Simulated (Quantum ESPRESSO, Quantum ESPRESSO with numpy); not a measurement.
# BAs: |S| of holes against n = N_ionised, fitted and tested on a withheld row

System: BAs, 1 B and 1 As in the cell, space group F-43m. Cell as run: a = 3.378, b = 3.378, c = 3.378 Å, angles 60.0, 60.0, 60.0°, 2 atoms. From the study “BAs: polar coupling, polarons and model mobilities”.

Method: DFT LDA, scalar-relativistic, plane waves, PseudoDojo norm-conserving pseudopotentials (Quantum ESPRESSO 7.5). Settings shared by all rows: cutoff 80 Ry, fixed occupations. The relaxation-time mobilities include in-scattering, computed again from the inputs after a first pass without it. Two models stand side by side: the polaron model dresses the carrier and counts polar modes alone, while the relaxation-time model keeps the bare mass and adds acoustic and impurity scattering, so their mobilities need not agree. Hellwarth's formula also reads low where kT is well under the phonon energy, by about 3kT/2ħω. These are closed-form models on parabolic, isotropic bands, good for trends.

Parabolic valleys; elastic rates added, polar scattering with in-scattering (Rode's ladder).

Results; the value marked ? is withheld:

```csv
n = N_ionised (cm⁻³),|S| of holes (μV/K)
1.000e15,1025
1.000e16,?
1.000e17,680
1.000e18,518
1.000e19,320
1.000e20,125
```

Q: Choose a law, fit it, and give the withheld |S| of holes (n = N_ionised = 1.000e16 cm⁻³).

**Law.** For a non-degenerate semiconductor the Seebeck coefficient moves by (k/e) ln 10 = 198 μV/K for each decade of carriers, a straight line in log10 n. Only rows with |S| over 200 μV/K (a picked bound, near the onset of degeneracy) and past any maximum of |S| are used. In symbols, S = c0 + c1 log10 n, with |S| of holes in μV/K.

**Fit.** Least squares on 4 rows: the means are 17.25 for log10 n and 635.75 for the value; the sums about the means are Sxx = 8.75 and Sxy = -1527.75. So c1 = Sxy/Sxx = -174.6 and c0 = 635.75 − c1 × 17.25 = 3647.6.

```csv
n = N_ionised (cm⁻³),log10 n,computed,fit,computed − fit
1.000e15,15,1025,1028.6,-3.6
1.000e17,17,680,679.4,0.6
1.000e18,18,518,504.8,13.2
1.000e19,19,320,330.2,-10.2
```

The slope is -175 μV/K a decade, 88 % of the non-degenerate 198.

**Prediction.** At n = N_ionised = 1.000e16 cm⁻³, log10 n = 16, so the law predicts 854.0 μV/K. The computed value is 844 μV/K, 10.0 below the prediction (1.2 % of it). The row lies between fitted rows, so this is an interpolation. The miss is about equal to the rms residual of the fit, 8.5.

Wall times in the study that this comes from, which may hold more runs than are used here (LDA, BAs, 2 atoms, cutoff 80 Ry), on shared hosts:

| program | run | k-mesh | dense mesh | hardware | runs | wall time |
| --- | --- | --- | --- | --- | --- | --- |
| Quantum ESPRESSO's pw.x | SCF | 6×6×6 | – | 8 MPI ranks of Arm Neoverse V1 | 1 | 1.8 s |
| Quantum ESPRESSO's pw.x | SCF | 10×10×10 | – | 8 MPI ranks of Arm Neoverse V1 | 1 | 4.4 s |
| Quantum ESPRESSO's pw.x | states at fixed density | 24×24×24 | 24×24×24 | 8 MPI ranks of Arm Neoverse V1 | 1 | 20 s |
| Quantum ESPRESSO's pw.x | bands at fixed density | – | – | 8 MPI ranks of Arm Neoverse V1 | 9 | 1.1 to 7.4 s each |
| Quantum ESPRESSO's pw.x | SCF | 8×8×8 | – | 8 MPI ranks of Arm Neoverse V1 | 4 | 2.6 to 4.8 s each |
| Quantum ESPRESSO's pw.x | relaxation of atoms | 8×8×8 | – | 8 MPI ranks of Arm Neoverse V1 | 2 | 11 to 13 s each |
| Quantum ESPRESSO's ph.x | phonons by linear response | 10×10×10 | – | 8 MPI ranks of Arm Neoverse V1 | 1 | 70 s |
| Quantum ESPRESSO's dynmat.x | zone-centre modes, IR and Raman | 10×10×10 | – | 1 thread of Arm Neoverse V1 | 2 | 0.45 s each |

Each time is that of one step. Some steps read the files of earlier runs, which need not all be listed here.

[Launcher and loader lines and one remark on files are left out of these logs.]

[Logs are printed without paths, hosts, clocks, repeated set-up lines and the standing remarks that a program may print on its own settings, such as how far it seeks lower states.]

[Hosts, paths, dates, database ids (printed as entryN), source tags and the programs' standing remarks are cut or masked in the printed files.]
